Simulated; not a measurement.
Computed results, one entry a study.

**A low-energy model for AgBr (F-43m): bands, U and J**

Symmetry: F-43m, No. 216, cubic system. Conventional cell: a = 6.240 Å, b = 6.240 Å, c = 6.240 Å, α = 90.00°, β = 90.00°, γ = 90.00°. Nearest to Ag lie 4 Br at 2.70 Å. Nearest to Br lie 4 Ag at 2.70 Å. Farther neighbours and most contacts between anions are not listed.

```
method              : DFT, LDA, plane waves, PAW (and 1 further level or step)
program             : unnamed code
settings of one run : cutoff 420 eV, 6×6×6 k-mesh, smearing width 0.08 eV, default PAW, coordination {"Ag": "tetrahedral"}, magnetic state non-magnetic by constraint, PAW set soft 2
cost                : 3 runs, 23 min in all on 4 threads of Arm Neoverse V1, shared host (the runs of this entry)
notes               : The cell and positions are those that the Materials Project relaxed with its own functionals (PBE, PBE+U or r2SCAN), kept fixed. This is not the form that AgBr usually takes at ambient conditions. Limits: no spin-orbit coupling.
Ag d                : U 4.18 eV, U′ 3.45 eV, J 0.35 eV, bare V 13.3 eV
Ag d + anion p      : U 6.05 eV, U′ 4.98 eV, J 0.54 eV, bare V 18.6 eV
method              : constrained RPA on non-magnetic LDA, 6×6×6 mesh, static
```

For Ag d, screening cuts the on-site interaction from 13.29 eV to 4.18 eV (31 %), while J goes only from 0.48 eV to 0.35 eV: the monopole is screened far more than the multipoles. U − 2J differs from U′ by +0.02 eV, so the Kanamori relation holds well.

[Paths, hosts, dates, memory and timing lines, banners, echoed tables and standing remarks are left out of the program output.]

[Logs are printed without paths, hosts, clocks, repeated set-up lines and the standing remarks that a program may print on its own settings, such as how far it seeks lower states.]

[Runs of the session that timed out or met a known fault of the program may be left out.]

[Hosts, paths, dates, database ids (printed as entryN), source tags and the programs' standing remarks are cut or masked in the printed files.]
